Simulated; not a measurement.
**Magnetic state of HoNi2B2C from several starts**

A self-consistent run ends on one state, which hangs on the start. Several orders of HoNi2B2C are therefore started and their energies compared.

Program: an electronic-structure code. Level of theory: PBEsol with U = 6 eV on Ho f; plane-wave spin-polarised DFT, collinear, default PAW files, self-consistent single point. Results are calculated unless marked as measured.

In doubt: a part-filled 4f shell, where there is one, can sit in one of many states, so energies may not be the lowest and differences between runs may mislead.

### 1. The structure

Symmetry: I4/mmm, No. 139, tetragonal system. The conventional cell has a = 3.530 Å, b = 3.530 Å, c = 10.383 Å, α = 90.00°, β = 90.00°, γ = 90.00°. Nearest to Ho lie 4 C at 2.50 Å and 8 B at 2.91 Å. Nearest to Ni lie 4 B at 2.08 Å. B has 1 C at 1.49 Å and 4 Ni at 2.08 Å and 4 Ho at 2.91 Å nearest. Nearest to C lie 2 B at 1.49 Å and 4 Ho at 2.50 Å. Farther neighbours are not listed.

### 2. Run 1 (ferro +++)

The first start has every moment pointing the same way.

input.yaml reads:

```yaml
crystal:
  lattice:
    - [-1.764932, 1.764932, 5.191468]
    - [1.764932, -1.764932, 5.191468]
    - [1.764932, 1.764932, -5.191468]
  atoms:
    - { symbol: Ho, position: [0.0, 0.0, 0.0], spin: 4.0 }
    - { symbol: Ni, position: [0.75, 0.25, 0.5], spin: 1.0 }
    - { symbol: Ni, position: [0.25, 0.75, 0.5], spin: 1.0 }
    - { symbol: B, position: [0.356481, 0.356481, 0.0] }
    - { symbol: B, position: [0.643519, 0.643519, 0.0] }
    - { symbol: C, position: [0.5, 0.5, 0.0] }
magnetization:
  spin_polarized: true
kpoints:
  mp_grid: { grid: [18, 18, 18] }
hamiltonian:
  xc: pbesol
  hubbard: { sites: [{ species: Ho, l: f, u_eff: 6.0 }] }
scf:
  occupations: { method: fermi_dirac, width: 0.1 }
checkpoint:
  write: ground.run
  compress: false
  write_wavefunctions: false
  write_every: 100000
```

Command:

```bash
> dft run input.yaml --threads 8 --pin off --max-ram 15360MiB --backend cpu --events-out ev --progress --plain --runs-dir out
```

Numbers of over 12 decimals in the logs are rounded to 6 here.

The log of the run:

```text
basis.fft_grid_basis auto: the FFT boxes are laid along the combinations [[1, 0, 1], [0, 1, 1], [0, 0, 1]] of the cell's own vectors, 3.530, 3.530 and 5.760 Å long. The dense box has 24×24×40 points. Along the cell's own vectors, as sized, it would have 40×40×40, 2.78 times as many. Of the 16 symmetry operations that the crystal satisfies within crystal.symmetry.tolerance (time reversal apart; of a slab, those that k [...]
Ho: projections on atomic orbitals take those of the free atom [Kr 4d10] 4f11 5s2 5p6 5d0 6s2, of charge +0.00 (hamiltonian.pseudopotentials.projection_atoms); the dataset's partial waves leave at most 4.5e-4 of an orbital's norm unspanned inside its sphere
Ni: projections on atomic orbitals take those of the free atom [Ne] 3s2 3p6 3d8 4s2, of charge +0.00 (hamiltonian.pseudopotentials.projection_atoms); the dataset's partial waves leave at most 1.6e-6 of an orbital's norm unspanned inside its sphere
B: projections on atomic orbitals take those of the free atom [He] 2s2 2p1, of charge +0.00 (hamiltonian.pseudopotentials.projection_atoms); the dataset's partial waves leave at most 3.0e-9 of an orbital's norm unspanned inside its sphere
C: projections on atomic orbitals take those of the free atom [He] 2s2 2p2, of charge +0.00 (hamiltonian.pseudopotentials.projection_atoms); the dataset's partial waves leave at most 3.7e-9 of an orbital's norm unspanned inside its sphere
Engine: dft, aarch64-unknown-linux-gnu
Pseudopotentials: kind: paw
Pseudopotential: Ho, paw, valence charge 21, recommended cutoff 420 eV (normal), Ho.paw
Pseudopotential: Ni, paw, valence charge 18, recommended cutoff 420 eV (normal), Ni.paw
Pseudopotential: B, paw, valence charge 3, recommended cutoff 420 eV (normal), B.paw
Pseudopotential: C, paw, valence charge 4, recommended cutoff 420 eV (normal), C.paw
Functional definition: PBEsol
  exchange = pbesol_x
  correlation = pbesol_c
Crystal: 6 atoms, lattice volume = 64.685 Å³
Basis set: ecut = 420 eV, 1289 PW (Γ), FFT grids on a1+a3, a2+a3, a3
Bands: 46, of which v1, the nominal top of the filled ones, is band 34 counted from 1 (33 counted from 0)
Symmetry: 16 space group operations
Space group: I4/mmm (ITA 139), of the structure as read, at distance tolerance 4.0e-5 Å
Magnetic group: BNS 139.531 (UNI 1191), of the structure as read, at distance tolerance 4.0e-5 Å
k-points: 480 of 5832
Non-local potential: Ho, projectors of the file, l = 0: 3, l = 1: 2, l = 2: 2, l = 3: 3
Non-local potential: Ni, projectors of the file, l = 0: 3, l = 1: 2, l = 2: 3, l = 3: 1
Non-local potential: B, projectors of the file, l = 0: 2, l = 1: 2, l = 2: 1
Non-local potential: C, projectors of the file, l = 0: 2, l = 1: 2, l = 2: 1
PAW form: soft (Blöchl's): semilocal exchange-correlation on the pseudo side does not see the compensation charge
PAW frozen core: Ho, regenerated for the run's functional, and the local potential with it (the file was generated under x = pbe(κ = 0.804, μ = 0.219515), c = pbe(β = 0.066725))
PAW frozen core: Ni, regenerated for the run's functional, and the local potential with it (the file was generated under x = pbe(κ = 0.804, μ = 0.219515), c = pbe(β = 0.066725))
PAW frozen core: B, regenerated for the run's functional, and the local potential with it (the file was generated under x = pbe(κ = 0.804, μ = 0.219515), c = pbe(β = 0.066725))
PAW frozen core: C, regenerated for the run's functional, and the local potential with it (the file was generated under x = pbe(κ = 0.804, μ = 0.219515), c = pbe(β = 0.066725))
PAW one-centre angular grid: Ho, 590 points (default); XC on 64 Gauss nodes
PAW one-centre angular grid: Ni, 590 points (default); XC on 64 Gauss nodes
PAW one-centre angular grid: B, 110 points (default); XC on 64 Gauss nodes
PAW one-centre angular grid: C, 110 points (default); XC on 64 Gauss nodes
Initial density: superposition of atomic densities (chi_scale 0.1, normalization cell, long waves kept (reshape's long-wave potential 0.03 eV rms))
Starting moments: Σ|m| = 2 μB on 2 of 6 sites
Initial wavefunctions: pseudopotential atomic-orbital guess
Functional: x = pbesol(κ = 0.804, μ = 0.123457), c = pbesol(β = 0.046)
SCF iter   1: F=—  HF=-23374.338527 eV  |F-HF|=—  |Δ(HF+E_count)|=         —  Δρ=1.44e-1 (↑1.44e-1 ↓8.95e-2)  dr2=3.06e1  dr2_m=1.13e0  M=4.740 μB ∫|m|=4.991 μB  β_m=0.30  ethr=3.10e-3  ⟨swp⟩=5.2  Hψ=175013  notcnv=0  defer=452
preconditioner: auto → Kerker (q_TF=auto, 2.744 Å⁻¹)  [metal: Δε(μ)=0.001 eV  Ē_g=11.365 eV  σ=0.100 eV  W_gap=0.00  n_scr=24 (ndim 8)  ℏωp=32.3 eV  f_vac=0.000  D(μ)=2.86/eV (n_scr^D=32)]
spin=Collinear: Kerker preconditioning applied to the charge; magnetization (m = ρ↑ − ρ↓) channel mixes plain (no charge-response kernel on spin).
SCF iter   2: F=—  HF=-23372.673658 eV  |F-HF|=—  |Δ(HF+E_count)|=    1.66e0  Δρ=1.26e-1 (↑3.67e-2 ↓1.26e-1)  dr2=9.36e0  dr2_m=1.79e0  M=4.389 μB ∫|m|=4.525 μB  β_m=0.27  ethr=3.10e-3  ⟨swp⟩=2.9  Hψ=99714  notcnv=2  defer=2
SCF iter   3: F=—  HF=-23371.932260 eV  |F-HF|=—  |Δ(HF+E_count)|=   7.41e-1  Δρ=5.23e-2 (↑3.95e-2 ↓5.23e-2)  dr2=1.55e0  dr2_m=9.71e-1  M=4.510 μB ∫|m|=4.671 μB  β_m=0.10  ethr=3.10e-3  ⟨swp⟩=2.8  Hψ=92242  notcnv=0  defer=2
SCF iter   4: F=—  HF=-23372.048769 eV  |F-HF|=—  |Δ(HF+E_count)|=   1.17e-1  Δρ=5.00e-2 (↑2.90e-2 ↓5.00e-2)  dr2=1.10e0  dr2_m=7.44e-1  M=4.472 μB ∫|m|=4.617 μB  β_m=0.29  ethr=2.31e-3  ⟨swp⟩=1.1  Hψ=48773  notcnv=0  defer=1
SCF iter   5: F=—  HF=-23372.292931 eV  |F-HF|=—  |Δ(HF+E_count)|=   2.44e-1  Δρ=1.69e-2 (↑1.69e-2 ↓1.27e-2)  dr2=9.63e-2  dr2_m=1.13e-1  M=4.297 μB ∫|m|=4.407 μB  β_m=0.51  ethr=1.64e-3  ⟨swp⟩=3.0  Hψ=84931  notcnv=0
SCF iter   6: F=—  HF=-23372.285894 eV  |F-HF|=—  |Δ(HF+E_count)|=   7.04e-3  Δρ=7.58e-3 (↑7.58e-3 ↓4.50e-3)  dr2=9.21e-3  dr2_m=2.00e-2  M=4.169 μB ∫|m|=4.255 μB  β_m=0.76  ethr=1.44e-4  ⟨swp⟩=2.0  Hψ=93912  notcnv=0  defer=1
SCF iter   7: F=—  HF=-23372.320310 eV  |F-HF|=—  |Δ(HF+E_count)|=   3.44e-2  Δρ=4.91e-3 (↑2.19e-3 ↓4.91e-3)  dr2=1.35e-2  dr2_m=3.55e-3  M=4.103 μB ∫|m|=4.170 μB  β_m=0.65  ethr=1.38e-5  ⟨swp⟩=2.1  Hψ=84978  notcnv=0
SCF iter   8: F=—  HF=-23372.311369 eV  |F-HF|=—  |Δ(HF+E_count)|=   8.94e-3  Δρ=1.48e-3 (↑1.08e-3 ↓1.48e-3)  dr2=1.15e-3  dr2_m=6.83e-4  M=4.077 μB ∫|m|=4.135 μB  β_m=0.82  ethr=1.38e-5  ⟨swp⟩=2.7  Hψ=78836  notcnv=2
SCF iter   9: F=—  HF=-23372.311518 eV  |F-HF|=—  |Δ(HF+E_count)|=   1.50e-4  Δρ=5.71e-4 (↑1.76e-4 ↓5.71e-4)  dr2=3.79e-4  dr2_m=4.88e-5  M=4.055 μB ∫|m|=4.107 μB  β_m=0.91  ethr=1.72e-6  ⟨swp⟩=2.0  Hψ=68894  notcnv=0
SCF iter  10: F=—  HF=-23372.311307 eV  |F-HF|=—  |Δ(HF+E_count)|=   2.11e-4  Δρ=2.64e-4 (↑1.39e-4 ↓2.64e-4)  dr2=5.60e-5  dr2_m=2.83e-6  M=4.052 μB ∫|m|=4.102 μB  β_m=0.95  ethr=5.65e-7  ⟨swp⟩=2.0  Hψ=71830  notcnv=0
Symmetry: 8 space group operations
k-points: 865 of 5832
Initial density: handed on by an earlier stage of this run
Starting moments: Σ|m| = 2 μB on 2 of 6 sites; this step starts from the density that it was given
[...]
iteration 1: the SCF starts in the orbital order of the open f shells that the search before it chose, by its bands or by converging an SCF in each of two, with that order's moments; no other order was found more than 0.2 meV higher (one found slightly lower counts as degenerate)
preconditioner: auto → Kerker (q_TF=auto, 2.744 Å⁻¹)  [metal: Δε(μ)=0.002 eV  Ē_g=11.830 eV  σ=0.100 eV  W_gap=0.00  n_scr=24 (ndim 8)  ℏωp=32.3 eV  f_vac=0.000  D(μ)=2.65/eV (n_scr^D=24)]
spin=Collinear: Kerker preconditioning applied to the charge; magnetization (m = ρ↑ − ρ↓) channel mixes plain (no charge-response kernel on spin).
SCF iter   2: F=—  HF=-23372.323102 eV  |F-HF|=—  |Δ(HF+E_count)|=         —  Δρ=1.33e-3 (↑1.33e-3 ↓1.26e-3)  dr2=5.67e-3  dr2_m=2.17e-5  M=4.047 μB ∫|m|=4.109 μB  β_m=0.30  ethr=1.49e-6  ⟨swp⟩=3.0  Hψ=189580  notcnv=0
Mixer restart at iter 2: flushing history
SCF iter   3: F=—  HF=-23372.322859 eV  |F-HF|=—  |Δ(HF+E_count)|=   2.42e-4  Δρ=8.15e-4 (↑8.15e-4 ↓7.73e-4)  dr2=1.10e-3  dr2_m=1.33e-5  M=4.048 μB ∫|m|=4.110 μB  β_m=0.28  ethr=1.49e-6  ⟨swp⟩=2.7  Hψ=144952  notcnv=0  defer=2
SCF iter   4: F=—  HF=-23372.322745 eV  |F-HF|=—  |Δ(HF+E_count)|=   1.15e-4  Δρ=3.69e-4 (↑3.69e-4 ↓2.79e-4)  dr2=8.34e-4  dr2_m=7.47e-6  M=4.048 μB ∫|m|=4.110 μB  β_m=0.39  ethr=1.49e-6  ⟨swp⟩=2.0  Hψ=93796  notcnv=0  defer=2
SCF iter   5: F=—  HF=-23372.322664 eV  |F-HF|=—  |Δ(HF+E_count)|=   8.10e-5  Δρ=1.86e-4 (↑1.86e-4 ↓1.37e-4)  dr2=2.23e-4  dr2_m=1.64e-6  M=4.048 μB ∫|m|=4.111 μB  β_m=0.38  ethr=1.25e-6  ⟨swp⟩=1.0  Hψ=79580  notcnv=0  defer=2
SCF iter   6: F=—  HF=-23372.322623 eV  |F-HF|=—  |Δ(HF+E_count)|=   4.12e-5  Δρ=8.04e-5 (↑6.62e-5 ↓8.04e-5)  dr2=2.69e-5  dr2_m=1.31e-7  M=4.049 μB ∫|m|=4.111 μB  β_m=0.56  ethr=3.32e-7  ⟨swp⟩=2.0  Hψ=105125  notcnv=0  defer=2
SCF iter   7: F=—  HF=-23372.322620 eV  |F-HF|=—  |Δ(HF+E_count)|=   2.79e-6  Δρ=3.57e-5 (↑1.99e-5 ↓3.57e-5)  dr2=2.57e-6  dr2_m=7.92e-8  M=4.049 μB ∫|m|=4.112 μB  β_m=0.78  ethr=4.02e-8  ⟨swp⟩=2.0  Hψ=127224  notcnv=0  defer=2
SCF iter   8: F=—  HF=-23372.322621 eV  |F-HF|=—  |Δ(HF+E_count)|=   6.92e-7  Δρ=4.02e-5 (↑4.02e-5 ↓3.71e-5)  dr2=3.34e-6  dr2_m=1.19e-8  M=4.049 μB ∫|m|=4.112 μB  β_m=0.89  ethr=3.84e-9  ⟨swp⟩=2.0  Hψ=129565  notcnv=0  defer=2
SCF iter   9: F=—  HF=-23372.322620 eV  |F-HF|=—  |Δ(HF+E_count)|=   3.17e-7  Δρ=4.52e-6 (↑2.44e-6 ↓4.52e-6)  dr2=2.44e-8  dr2_m=2.03e-9  M=4.049 μB ∫|m|=4.112 μB  β_m=0.94  ethr=3.84e-9  ⟨swp⟩=1.9  Hψ=100523  notcnv=0  defer=2
SCF iter  10: F=-23372.322620 eV  HF=-23372.322620 eV  |F-HF|=9.46e-11  |Δ(HF+E_count)|=   3.94e-8  Δρ=2.03e-6 (↑9.80e-7 ↓2.03e-6)  dr2=3.01e-9  dr2_m=3.47e-10  M=4.049 μB ∫|m|=4.112 μB  ethr=3.64e-11  ⟨swp⟩=3.5  Hψ=267702  notcnv=0
SCF 1 converged in 10 iterations: F = -23372.322620 eV  dr2 = 3.01e-9
  greatest PAW one-centre occupation: 1.001 electrons in one spin orbital (limit 2), on the Ni atom at site 2 (counted from 0), in its partial waves of l = 1
SCF converged after 20 iterations (10 of them in the search for the orbital order of the open f shells)
Magnetization: 4.0488 μB (35.5244 up, 31.4756 down)
Absolute magnetization: 4.1049 μB (∫|ρ↑−ρ↓|, with the PAW one-centre terms)
Spin contamination: 0.1188 ħ² per cell (⟨S²⟩ above its minimum at these occupations)
Per-site moments (μB) at R_I (Å): [(3.976024, 1.029596), (0.011604, 0.859081), (0.011604, 0.859081), (-0.00120389, 0.614686), (-0.00120389, 0.614686), (-0.010730, 0.614686)]
Free energy (F): -23372.322620 eV
Harris-Foulkes:  -23372.322620 eV  (|F-HF|=9.46e-11)
Internal energy: -23372.234518 eV  (E = F + TS)
E sigma→0 (E₀):  -23372.278569 eV
Entropy (-TS):   -0.088102 eV (-14.684 meV/atom)
Fermi energy:    15.691660 eV
--- Per-component energies (eV) ---
  E_band       = -575.639020
  E_kinetic    = 1135.682961
  E_local      = -11847.081670  (includes V_loc(G=0)·N_el)
  E_nonlocal   = 1923.664819
  E_hartree    = 5036.584711
  E_xc         = -481.372710
  E_vxc        = -586.750424  (∫ρ·V_xc dr)
  E_hubbard    = 0.230646  (on-site DFT+U / exact-exchange correction)
  E_vhub       = -29.586693  (the Hubbard potential's part of the band-sum identity)
  E_paw        = -10312.183314  (= ΣΔE_a)
  E_vpaw       = -1244.743051  (= ΣTr[D̂ρ^β])
  E_aug_tail   = 0.000902  (compensation charges beyond the density's cutoff)
  E_ewald      = -8829.097054
  E_core_change = 1.336191  (= ΣΔE_core)
  E_smearing   = -0.088102  (= −TS)
  E_closure    = -0.000000  (closes the sum)
  Σ components = -23372.322620   (vs F -23372.322620, Δ=0.00e0)
--- Band table (eV; the first three rows and the last of 1730) ---
  k-point 0 ↑: bands = [... 30 lower, 14.5258, 14.6625, 14.6747, 14.8989, 14.9018, 15.0306, 15.1534, 16.0253, ... 8 higher]
  k-point 1 ↑: bands = [... 30 lower, 14.2986, 14.4094, 14.5153, 14.6527, 14.8257, 15.3437, 15.5543, 16.0988, ... 8 higher]
  k-point 2 ↑: bands = [... 30 lower, 13.9186, 13.9976, 14.3512, 14.4232, 14.6734, 15.5237, 16.2196, 16.3874, ... 8 higher]
  k-point 864 ↓: bands = [... 30 lower, 15.1788, 16.1835, 16.7328, 16.9248, 17.0282, 17.0866, 18.3793, 18.4162, ... 8 higher]
Occupation matrices written to <dir>
```

It took 2.5 min on 8 threads of Arm Neoverse V1, shared host; peak memory 3.8 GiB.

In the SCF lines HF is the Harris–Foulkes energy and dr2 the Hartree energy of the density residual, in eV; the loop may stop once dr2 is under the threshold and the program's other checks hold. Hψ counts applications of the Hamiltonian.

Site moment by atom:

```csv
atom,site moment (μB)
Ho1,3.98
Ni2,0.01
Ni3,0.01
B4,0.00
B5,0.00
C6,-0.01
```

The run ends ferromagnetic, with moments up to 3.98 μB; some typed moments fell under 0.15 μB.

### 3. Order 2, typed as antiferro q=(0,1/2,0) +−−++−

Wavevectors q are in fractions of the reciprocal vectors of the first cell as typed.

Opposed moments come next; the k mesh has the same density, so that energies compare.

The shells start from the occupation matrices of the lowest run so far, in the hope that the orders share one orbital state.

The cell is doubled to 12 atoms to hold this order.

input.yaml reads:

```yaml
crystal:
  lattice:
    - [-1.764932, 1.764932, 5.191468]
    - [3.529864, -3.529864, 10.382936]
    - [1.764932, 1.764932, -5.191468]
  atoms:
    - { symbol: Ho, position: [0.0, 0.0, 0.0], spin: 4.0 }
    - { symbol: Ho, position: [0.0, 0.5, 0.0], spin: -4.0 }
    - { symbol: Ni, position: [0.75, 0.125, 0.5], spin: -1.0 }
    - { symbol: Ni, position: [0.75, 0.625, 0.5], spin: 1.0 }
    - { symbol: Ni, position: [0.25, 0.375, 0.5], spin: 1.0 }
    - { symbol: Ni, position: [0.25, 0.875, 0.5], spin: -1.0 }
    - { symbol: B, position: [0.356481, 0.1782405, 0.0] }
    - { symbol: B, position: [0.356481, 0.6782405, 0.0] }
    - { symbol: B, position: [0.643519, 0.3217595, 0.0] }
    - { symbol: B, position: [0.643519, 0.8217595, 0.0] }
    - { symbol: C, position: [0.5, 0.25, 0.0] }
    - { symbol: C, position: [0.5, 0.75, 0.0] }
magnetization:
  spin_polarized: true
kpoints:
  mp_grid: { grid: [18, 9, 18] }
hamiltonian:
  xc: pbesol
  hubbard:
    occupation_matrices:
      a0_more:
        matrix:
          - [0.9966, 0.0, 0.0, 0.0, -0.0003, 0.0, 0.0]
          - [0.0, 0.9966, -0.0002, 0.0, 0.0, -0.0004, 0.0001]
          - [0.0, -0.0002, 0.9966, 0.0, 0.0, -0.0001, 0.0004]
          - [0.0, 0.0, 0.0, 0.9964, 0.0, 0.0, 0.0]
          - [-0.0003, 0.0, 0.0, 0.0, 0.9969, 0.0, 0.0]
          - [0.0, -0.0004, -0.0001, 0.0, 0.0, 0.9966, -0.0002]
          - [0.0, 0.0001, 0.0004, 0.0, 0.0, -0.0002, 0.9966]
      a0_less:
        matrix:
          - [0.2167, 0.0, 0.0, 0.0, -0.4059, 0.0, 0.0]
          - [0.0, 0.5818, -0.3842, 0.0, 0.0, -0.2753, 0.1028]
          - [0.0, -0.3842, 0.5818, 0.0, 0.0, -0.1028, 0.2753]
          - [0.0, 0.0, 0.0, 0.0067, 0.0, 0.0, 0.0]
          - [-0.4059, 0.0, 0.0, 0.0, 0.7869, 0.0, 0.0]
          - [0.0, -0.2753, -0.1028, 0.0, 0.0, 0.4329, -0.3862]
          - [0.0, 0.1028, 0.2753, 0.0, 0.0, -0.3862, 0.4329]
    sites:
      - { site: 0, l: f, u_eff: 6.0, starting_ns: [{ spin: up, occupation_matrix: a0_more }, { spin: down, occupation_matrix: a0_less }] }
      - { site: 1, l: f, u_eff: 6.0, starting_ns: [{ spin: up, occupation_matrix: a0_less }, { spin: down, occupation_matrix: a0_more }] }
scf:
  occupations: { method: fermi_dirac, width: 0.1 }
  lower_state_search: "off"
checkpoint:
  write: ground.run
  compress: false
  write_wavefunctions: false
  write_every: 100000
```

The log of the run:

```text
Warning: crystal.symmetry: narrowed to the stabiliser of the occupation matrices — unitary ops 4 → 2, anti-unitary 4 → 2; lowered by the specified shells (site 0, l: f), (site 1, l: f); largest admitted image defect 4.4e-16, smallest excluded 8.1e-1 — at a splitting's scale: the group the occupation matrices' own texture admits
basis.fft_grid_basis auto: the FFT boxes are laid along the combinations [[1, 0, 1], [0, 1, 2], [0, 0, 1]] of the cell's own vectors, 3.530, 7.060 and 5.760 Å long. The dense box has 24×48×40 points. Along the cell's own vectors, as sized, it would have 40×80×40, 2.78 times as many. Of the 4 symmetry operations that the crystal satisfies within crystal.symmetry.tolerance (time reversal apart; of a slab, those that ke [...]
Ho: projections on atomic orbitals take those of the free atom [Kr 4d10] 4f11 5s2 5p6 5d0 6s2, of charge +0.00 (hamiltonian.pseudopotentials.projection_atoms); the dataset's partial waves leave at most 4.5e-4 of an orbital's norm unspanned inside its sphere
Ni: projections on atomic orbitals take those of the free atom [Ne] 3s2 3p6 3d8 4s2, of charge +0.00 (hamiltonian.pseudopotentials.projection_atoms); the dataset's partial waves leave at most 1.6e-6 of an orbital's norm unspanned inside its sphere
B: projections on atomic orbitals take those of the free atom [He] 2s2 2p1, of charge +0.00 (hamiltonian.pseudopotentials.projection_atoms); the dataset's partial waves leave at most 3.0e-9 of an orbital's norm unspanned inside its sphere
C: projections on atomic orbitals take those of the free atom [He] 2s2 2p2, of charge +0.00 (hamiltonian.pseudopotentials.projection_atoms); the dataset's partial waves leave at most 3.7e-9 of an orbital's norm unspanned inside its sphere
Engine: dft, aarch64-unknown-linux-gnu
Pseudopotentials: kind: paw
Pseudopotential: Ho, paw, valence charge 21, recommended cutoff 420 eV (normal), Ho.paw
Pseudopotential: Ni, paw, valence charge 18, recommended cutoff 420 eV (normal), Ni.paw
Pseudopotential: B, paw, valence charge 3, recommended cutoff 420 eV (normal), B.paw
Pseudopotential: C, paw, valence charge 4, recommended cutoff 420 eV (normal), C.paw
Functional definition: PBEsol
  exchange = pbesol_x
  correlation = pbesol_c
Error: memory limit exceeded: the `cold-start seed` phase needs 15.86 GiB against the run's memory maximum of 15.00 GiB; largest carriers: wavefunctions 9.68 GiB, hubbard atomic tables 5.39 GiB, unmodelled-tail allowance 0.47 GiB, plane-wave basis 0.22 GiB, ion tables 0.09 GiB; a later phase of this entry needs more than this one; wavefunction blocks cannot be spilled: the DFT+U terms tabulate every k-point at once
with nothing else changed it takes a maximum of at least 15.86 GiB, with nothing to spare, and 17.45 GiB leaves up to a tenth: --max-ram 17.45GiB where that set the maximum, else more of the term that did, and with no share typed, where 17.45 GiB is over 0.88 of the host's memory or its container's limit, a share of 0.88 or more that holds the maximum too (--max-ram-frac F), where one does; The budget is ten eleventh [...]
```

The job ended after 9.9 s (8 threads; peak memory 5.9 GiB).

The input was rejected at the start.

The program's message: “Error: memory limit exceeded: the `cold-start seed` phase needs 15.86 GiB against the run's memory maximum of 15.00 GiB; largest carriers: wavefunctions 9.68 GiB, hubbard atomic tables 5.39 GiB, unmod …”

The program's reason: memory limit exceeded: the `cold-start seed` phase needs 15.86 GiB against the run's memory maximum of 15.00 GiB.

(Part 1 of 3 ends here.)

[Logs and program files are shortened in this print: banners, set-up blocks, solver, clock and traceback lines can be left out without a mark of their own.]

[Logs are printed without paths, hosts, clocks, repeated set-up lines and the standing remarks that a program may print on its own settings, such as how far it seeks lower states.]

[Hosts, paths, dates, database ids (printed as entryN), source tags and the programs' standing remarks are cut or masked in the printed files.]

[Where a cell is said to come from a database of computed structures, the database is the Materials Project.]
